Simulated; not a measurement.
# F_i (6-fold void) in CsCaF3 (Pm-3m), charge +1, part 2 of 2

Aim: the structure, spin and electronic states of F_i (6-fold void) in CsCaF3 (Pm-3m) with charge +1. The model is a cell of 60 host atoms with 1 F put in.

Plane-wave PAW DFT, PBEsol; relaxation and single points of a defect supercell at fixed charge in a uniform background.

So far: The structure; Geometry, PBEsol.

### Step 3. Levels and charges at this geometry

Level of this step: plane-wave PAW DFT, PBEsol; single point of a charged defect supercell on the structure relaxed with PBEsol.

Defect states can disperse in a cell of this size, so the energy is taken again at a 2×2×2 shifted mesh, on the relaxed structure. This run also reports how far each state near the gap is spread, and the spin density at the nuclei.

The sampling is now a 2×2×2 shifted mesh.

Contents of qp1_M2.point/input.yaml:

```yaml
crystal:
  checkpoint: "../qp1_M2.relax.run"
  host: checkpoint
total_charge: 1
basis:
  ecutwfc: 420
  xc_grid: 2
hamiltonian:
  xc: pbesol
kpoints:
  mp_grid: { grid: [2, 2, 2], shift: [0.5, 0.5, 0.5] }
magnetization:
  spin_polarized: true
  initial_magnetization: 2
  spin_locking: { lock_magnetization: hard }
scf:
  occupations: { method: fermi_dirac, width: 0.01 }
  max_iter: 60
output:
  forces: true
  eigenvalues: true
  charged_corrections:
    epsilon: 2.41
    static_epsilon: 9.75
    defect_position: [0.666667, 0.666667, 0.25]
  eigenstates: { localisation: true }
  populations: true
  efg: {}
  band_densities: [{ bands: [v1, v1] }, { bands: [c1, c1] }]
  write_density: true
  write_potential: true
  volumetric_format: npy
  elf: true
checkpoint:
  read: "../qp1_M2.relax.run"
  write: "../qp1_M2.point.run"
  compress: false
  write_wavefunctions: false
  write_every: 100000
```

Launch:

```bash
$ dft run input.yaml --threads 4 --pin off --max-ram 7536MiB --backend cpu --events-out ev --progress --plain --runs-dir out
```

Numbers of over 12 decimals in the logs are rounded to 6 here.

Log:

```text
[...]
crystal.checkpoint: the structure is that of <dir>, a `relax` run, at its step 8: its result, under pbesol at a charge of 1 e; 61 atoms read, 0 with a starting moment; crystal.structure_sha256 for this input is
Cs: output.efg is read without spin–orbit coupling, which moves field gradients at and beside such atoms by some per cent and up to a factor of two; PAW files take it under magnetization.noncollinear and magnetization.spin_orbit
[...]
Crystal: 61 atoms, lattice volume = 1088.937 Å³
Basis set: ecut = 420 eV, 21293 PW (Γ), exchange–correlation on 144×180×128 points (8 copies of the dense FFT grid, shifted against one another)
Bands: 305, of which v1, the nominal top of the filled ones, is band 243 counted from 1 (242 counted from 0)
Symmetry: 1 space group operations
[...]
k-points: 4 of 8 (time reversal used)
[...]
Stability of the state it starts from, as read at its close in the collinear treatment: not read negative (Ritz values of 1 − χ₀K, real part plus size of imaginary part, from 0.96 to 0.97, by its mixing steps under no symmetry); [...]
Starting moments: Σ|m| = 2 μB on 61 of 61 sites; this step starts from the density that it was given
[...]
iter 1 solved again at ethr=2.16e-7 eV; its pass at ethr=3.10e-3 eV (dr2=1.05e-3 eV) is discarded
[...]
SCF iter   8: F=-118278.036826 eV  HF=-118278.036826 eV  |F-HF|=1.98e-8  |Δ(HF+E_count)|=   4.32e-8  Δρ=1.58e-6 (↑5.61e-7 ↓1.58e-6)  dr2=3.70e-8  dr2_m=5.10e-9  M=2.000 μB ∫|m|=2.158 μB  ethr=2.06e-11  ⟨swp⟩=5.0  Hψ=12596  notcnv=0
SCF 1 converged in 8 iterations: F = -118278.036826 eV  dr2 = 3.70e-8
[...]
SCF converged after 8 iterations
[...]
Magnetization: 2.0000 μB (244.0000 up, 242.0000 down)
Absolute magnetization: 2.1594 μB (∫|ρ↑−ρ↓|, with the PAW one-centre terms)
[...]
Per-site moments (μB) at R_I (Å): [(0.00156537, 1.290502), (0.00160337, 1.289760), (0.000202931, 1.299304), [... 58 left out ...]
Free energy (F): -118278.036826 eV
[...]
Internal energy: -118278.036825 eV  (E = F + TS)
E sigma→0 (E₀):  -118278.036826 eV
Entropy (-TS):   -0.000001 eV (-0.000 meV/atom)
Fermi energy:    2.914723 (↑ 6.600299, ↓ 2.912507) eV
[...]
--- Forces (eV/Å), atoms counted from 1 ---
  atom   1  Cs     0.00114507    -0.00317166    -0.00122969
  atom   2  Cs     0.00001988     0.01019298    -0.00294198
  [... 30 atoms left out ...]
  atom  33  Cs    -0.00082636    -0.00690284     0.00702194
  atom  34  Ca    -0.00106787    -0.01980342    -0.00534490
  atom  35  Ca    -0.00779475     0.00028562    -0.00433760
  atom  36  Ca    -0.00824206    -0.00850240    -0.00294501
  [... 1 atom left out ...]
  atom  38  F      0.00036893    -0.00494686    -0.00100446
  atom  39  F     -0.00172587     0.01465582     0.00243179
  [... 1 atom left out ...]
  atom  41  F     -0.00680542     0.00131982     0.00033824
  atom  42  F     -0.01060175     0.00385540     0.00131148
  [... 5 atoms left out ...]
  atom  48  Cs    -0.00174331    -0.00466388    -0.00659773
  [... 12 atoms left out ...]
  atom  61  F      0.00529477    -0.00764534     0.00127876
  max |Σ_I F_I| component: 1.24e-4 eV/Å
--- PAW observables at the nuclei: V_zz in 10²¹ V/m², potentials from the cell's mean, atoms counted from 1 ---
  [... 64 lines on atoms farther from the defect left out ...]
  atom  33  Cs V_zz =    -4.933569   η = 0.0187   by run symmetry: allowed
            electrostatic potential = -9375.335174 V   contact ρ = 1897983.673891 e/Å³   contact ρ_s (e/Å³): all electrons -0.141809, valence -0.136872
  atom  34  Ca V_zz =    -0.767822   η = 0.2776   by run symmetry: allowed
[...]
atom  35  Ca V_zz =    -0.815911   η = 0.4653   by run symmetry: allowed
[...]
atom  36  Ca V_zz =    -0.765167   η = 0.0921   by run symmetry: allowed
[...]
atom  38  F  V_zz =   +12.694102   η = 0.2730   by run symmetry: allowed
[...]
atom  39  F  V_zz =   +12.308302   η = 0.2756   by run symmetry: allowed
[...]
atom  41  F  V_zz =   +12.403395   η = 0.2746   by run symmetry: allowed
[...]
atom  42  F  V_zz =   +12.793757   η = 0.2703   by run symmetry: allowed
[...]
atom  48  Cs V_zz =    -4.949055   η = 0.0154   by run symmetry: allowed
[...]
atom  61  F  V_zz =   -21.228418   η = 0.0171   by run symmetry: allowed
[...]
--- Charged-cell corrections in eV (Makov–Payne, q = +1.000 e, ε = 2.410 of the electrons, 9.750 with the ions) ---
[...]
E_corr1          = +0.806253  (monopole, q²α_M/2εL)
  F Makov-Payne    = n/a  (the rows are of the electrons' constant alone; dft place-levels tells what screens the charge)
[...]
--- Band table (eV; the first three rows and the last of 8) ---
[...]
[... further k-points left out ...]
--- Löwdin populations: 61 sites ---
  site symbol       q [e]    m [muB]
     0     Cs      8.1064     0.0012
     1     Cs      8.1065     0.0012
  [... 30 atoms left out ...]
    32     Cs      8.1088    -0.0011
    33     Ca      8.2524    -0.0014
    34     Ca      8.2523    -0.0014
    35     Ca      8.2532    -0.0013
  [... 1 atom left out ...]
    37      F      7.5545     0.2889
    38      F      7.5605     0.2809
  [... 1 atom left out ...]
    40      F      7.5599     0.2819
    41      F      7.5536     0.2903
  [... 5 atoms left out ...]
    47     Cs      8.1088    -0.0012
  [... 12 atoms left out ...]
    60      F      7.1637     0.7791
  spilling = 0.007883 (of n_electrons = 486.000000)
--- Band densities, each state counted as filled ---
  window                                       electrons  max residual (eV)  cut levels
  bands: [v1, v1]                    1.000000 + 1.000000             1.1e-5           0
  bands: [c1, c1]                    1.000000 + 1.000000             1.5e-5           0
```

Elapsed: 4.1 min, on 4 threads of Arm Neoverse V2, shared host; peak memory 6.2 GiB; 15 min of CPU time.

The column dr2 measures how far the density is from self-consistency, as an energy; F and HF (Harris–Foulkes) agree once it is small.

Under PBEsol at a 2×2×2 shifted mesh the largest force component on this structure is 0.03 eV/Å.

States next to the filling edge at the first k-point, on the run's own zero (eigenstates.tsv). The participation number counts the atoms that a state is spread over, of 61; bands count from 0.

```
spin  band  energy (eV)  occupation  participation  largest share on  share
down   236        2.721        1.00           26.5               F30   0.07
down   237        2.737        1.00           22.5               F26   0.10
down   238        2.748        1.00           21.0               F13   0.08
down   239        2.755        1.00           23.3               F14   0.09
down   240        2.771        1.00           21.8               F13   0.09
down   241        2.785        1.00           22.0               F13   0.08
down   242        3.038        0.00            3.5               F61   0.38
down   243        3.045        0.00            3.5               F61   0.38
down   244       10.599        0.00           55.5               F12   0.02
down   245       11.062        0.00           55.0               F37   0.03
down   246       11.335        0.00           44.4              Cs32   0.04
  up   238        2.717        1.00           24.4               F44   0.07
  up   239        2.730        1.00           24.5               F53   0.08
  up   240        2.744        1.00           20.2               F26   0.09
  up   241        2.750        1.00           23.4               F14   0.09
  up   242        2.763        1.00           23.0               F13   0.09
  up   243        2.778        1.00           15.5                F7   0.11
  up   244       10.589        0.00           55.5               F12   0.02
  up   245       11.048        0.00           54.8               F37   0.03
  up   246       11.323        0.00           44.8               F37   0.04
  up   247       11.384        0.00           51.3              Cs18   0.04
  up   248       11.408        0.00           39.0              Ca49   0.06
```

Under PBEsol at the first k-point of a 2×2×2 shifted mesh, the highest filled state is spin down, spread over 22 of 61 atoms, and the lowest empty one, 0.25 eV above it, is spin down, spread over 4 of 61 atoms.

Valence electrons by atom (Löwdin), nearest atoms first, with the excess over far atoms of the same element, which can also hold differences between inequivalent host sites (the log counts sites from 0):

```
atom  distance from the centre (Å)  electrons  excess
 F61                          0.02      7.164  -0.600
 F41                          2.19      7.560  -0.204
 F39                          2.20      7.561  -0.203
 F38                          2.21      7.555  -0.209
 F42                          2.23      7.554  -0.210
Cs48                          2.65      8.109   0.003
Cs33                          2.66      8.109   0.003
Ca35                          3.22      8.252  -0.007
```

The largest moments in the atoms' spheres: F61 0.78, F42 0.28, F38 0.28, F41 0.27, F39 0.27, F37 0.01 μB.

Isotropic hyperfine couplings from the contact spin densities (Fermi contact term with core polarisation, no dipolar part), the largest:

```
atom  isotope  distance from the centre (Å)  contact spin density (e/Å³)  A (MHz)
 F42      19F                          2.23                        0.205     64.0
 F38      19F                          2.21                        0.204     63.7
 F41      19F                          2.19                        0.200     62.5
 F39      19F                          2.20                        0.199     62.0
 F61      19F                          0.02                        0.118     36.7
Cs33    133Cs                          2.66                       -0.142     -6.2
Cs48    133Cs                          2.65                       -0.142     -6.2
Ca35     43Ca                          3.22                      -0.0412      0.9
Ca34     43Ca                          3.23                      -0.0410      0.9
 Ca6     43Ca                          3.24                      -0.0407      0.9
```

Spin density in the bc plane at fractional x = 0.667, through the centre, with atoms of Cs and Ca and F within 0.45 Å of it.

Ten even steps from '0' (0.0 e/Å³) to '9' (1.4 e/Å³), each cell a mean:
```
000000000000000000000000000000000000
000000000000000000000000000000000000
000000000000000000000000000000000000
000000000000000000000000000000000000
000000000000000000000000000000000000
000000000000000000000000000000000000
000000000000000000000000000000000000
000000000000000000000000000000000000
000000000000000000000000000000000000
000000000000000000000000000000000000
000000000000000000000000000000000000
000000000000000000000000000000000000
000000000000000000000000000000000000
000000000000000000000000000000000000
000000000000000000000000000000000000
000000000000000000000000000000000000
000000000000000000000001010000000000
000000000000000000000029950000000000
000000000000000000000014430000000000
000000000000000000000000000000000000
000000000000000000000000000000000000
000000000000000000000000000000000000
000000000000000000000000000000000000
000000000000000000000000000000000000
```
Columns run along b (12.7 Å), rows up along c (9.0 Å). Atoms in or near the plane, at fractional coordinates: Cs at (0.17, 0.00), Ca at (0.41, 0.25), F at (0.42, 0.00), Cs at (0.17, 0.50), Ca at (0.41, 0.75), F at (0.42, 0.50), Cs at (0.67, 0.95), Ca at (0.92, 0.25), F at (0.92, 0.00), Cs at (0.67, 0.55), Ca at (0.92, 0.75), F at (0.92, 0.50), F at (0.67, 0.25).

Valence density in the bc plane at fractional x = 0.667, through the centre, with atoms of Cs and Ca and F within 0.45 Å of it. It is the smooth field of the valence electrons, not physical close to the nuclei.

Ten steps, logarithmic in the rise over the least value, from '0' (0 e/Å³) to '9' (12 e/Å³), each cell a mean:
```
102453344310258974112453144311258974
001345544210135542002453344310135542
000133432100012321001345444210012321
000011211000134431000234432100024442
100000000000257763100012211000257764
200000000001368874100000000000268885
100000000001368874100001110000257875
100000100000146652000123321000135653
000123321000012321001244443200012321
001244443100123431002354444310123431
102344444210147763102453144310147763
112453144311269984102454344311269984
102454344310258974101344444210258974
001344444200135642000123332100135642
000133432100012321000012211000012321
000011110000134431000023321000024432
100000000000257763000147762000147774
200000000001378874100269974100268885
100000000001368874100258973100257875
100000100000246652000135642000135653
000122221000023321000012221000013321
001234443100123431000122221000123431
101344444210147763101234443100147763
112453144311269984101344454211269984
```
Columns run along b (12.7 Å), rows up along c (9.0 Å). Atoms in or near the plane, at fractional coordinates: Cs at (0.17, 0.00), Ca at (0.41, 0.25), F at (0.42, 0.00), Cs at (0.17, 0.50), Ca at (0.41, 0.75), F at (0.42, 0.50), Cs at (0.67, 0.95), Ca at (0.92, 0.25), F at (0.92, 0.00), Cs at (0.67, 0.55), Ca at (0.92, 0.75), F at (0.92, 0.50), F at (0.67, 0.25).

ELF in the bc plane at fractional x = 0.667, through the centre, with atoms of Cs and Ca and F within 0.45 Å of it. It is the smooth field of the valence electrons, not physical close to the nuclei.

Values, 13 rows by 16 columns, each cell a mean:
```
0.12 0.77 0.51 0.73 0.45 0.32 0.73 0.69 0.13 0.81 0.23 0.57 0.51 0.32 0.74 0.68
0.02 0.37 0.80 0.69 0.14 0.06 0.29 0.18 0.04 0.63 0.78 0.83 0.32 0.05 0.28 0.20
0.06 0.02 0.12 0.07 0.02 0.31 0.83 0.68 0.03 0.11 0.45 0.33 0.03 0.24 0.82 0.74
0.08 0.02 0.04 0.03 0.02 0.37 0.83 0.74 0.04 0.06 0.27 0.19 0.02 0.29 0.83 0.79
0.02 0.24 0.67 0.54 0.08 0.07 0.37 0.22 0.03 0.53 0.84 0.81 0.24 0.05 0.35 0.26
0.09 0.73 0.66 0.80 0.40 0.26 0.68 0.59 0.11 0.80 0.30 0.61 0.50 0.26 0.68 0.59
0.16 0.81 0.25 0.59 0.49 0.40 0.68 0.74 0.15 0.76 0.59 0.77 0.43 0.41 0.68 0.74
0.06 0.63 0.82 0.84 0.31 0.17 0.51 0.44 0.06 0.28 0.50 0.47 0.12 0.19 0.52 0.42
0.03 0.11 0.45 0.32 0.03 0.15 0.57 0.36 0.01 0.12 0.55 0.37 0.02 0.09 0.54 0.45
0.10 0.01 0.01 0.01 0.02 0.43 0.82 0.76 0.04 0.31 0.71 0.68 0.05 0.30 0.82 0.81
0.04 0.05 0.28 0.18 0.02 0.23 0.73 0.51 0.02 0.18 0.70 0.51 0.03 0.15 0.70 0.61
0.04 0.53 0.85 0.80 0.23 0.11 0.36 0.29 0.04 0.16 0.34 0.30 0.06 0.12 0.36 0.28
0.15 0.80 0.36 0.65 0.48 0.38 0.70 0.74 0.14 0.70 0.73 0.82 0.38 0.40 0.71 0.73
```
Columns run along b (12.7 Å), rows up along c (9.0 Å). Atoms in or near the plane, at fractional coordinates: Cs at (0.17, 0.00), Ca at (0.41, 0.25), F at (0.42, 0.00), Cs at (0.17, 0.50), Ca at (0.41, 0.75), F at (0.42, 0.50), Cs at (0.67, 0.95), Ca at (0.92, 0.25), F at (0.92, 0.00), Cs at (0.67, 0.55), Ca at (0.92, 0.75), F at (0.92, 0.50), F at (0.67, 0.25).

From the caveats of place-levels on the PBEsol run of this state at a 2×2×2 shifted mesh, each cut to its opening words:

- charge +1 (2 μB): it parts from the run at its places by a charge that spreads by about 1.8 Å along one vector (1.7 Å or more is wide), by its potential at epsilon 2.41, taken [...]

### Step 4. Summary of results

| Item | Value |
| --- | --- |
| charge | +1 |
| total moment | 2.00 μB, locked in the input |
| energy over the lowest state of this charge, uncorrected | 0.32 eV |
| energy gained in the first finished relaxation of this state as set up | 1.54 eV, from the start as set up |
| largest displacement from the places given at the start | 0.41 Å |
| neighbours of F61 | F 2.20, F 2.20, F 2.21, F 2.22, Cs 2.65, Cs 2.66 Å |
| highest filled state at the first k-point | spin down, spread over 22 of 61 atoms |
| lowest empty state at the first k-point | 0.25 eV above it, spin down, spread over 4 of 61 atoms |
| largest moment in an atom's sphere | 0.78 μB on F61 |
| largest contact hyperfine coupling | 64 MHz (19F, F42) |

**Reading.** At charge +1 the cell relaxes by 1.54 eV from its start (a figure that depends in part on that start) in its first finished relaxation; after the last one (PBEsol) atoms stand up to 0.41 Å from the places given at the start; at the first k-point the highest filled state is spread over 22 of 61 atoms and the lowest empty one lies 0.25 eV above it. place-levels (PBEsol) holds charge +1 at 0 μB (lowest) and 2 μB (0.30 eV over the lowest), and puts (+1/0) at -0.23 eV above the valence top, with a gap of 7.10 eV. Another run of this charge, with another spin or start, lies 0.32 eV lower under PBEsol at a 2×2×2 shifted mesh, so this is not the ground state. The energy fell by 1.537 eV from the randomly displaced start; against the sites as typed, Cs33 ends farthest off, by 0.41 Å, once the mean shift is taken out. What this leaves open: the images are only 9.0 Å apart; PBEsol makes the gap too small and tends to spread out bound carriers; spin–orbit coupling, which can matter with heavy atoms, is left out.

[Logs are printed without paths, hosts, clocks, repeated set-up lines and the standing remarks that a program may print on its own settings, such as how far it seeks lower states.]

[Hosts, paths, dates, database ids (printed as entryN), source tags and the programs' standing remarks are cut or masked in the printed files.]

[A defect's name tells the site on which it was built; relaxed atoms can leave that site.]

[For some hosts the program warned that the k-mesh of the response run may be too coarse for force constants and the static dielectric constant; such warnings are not shown here.]
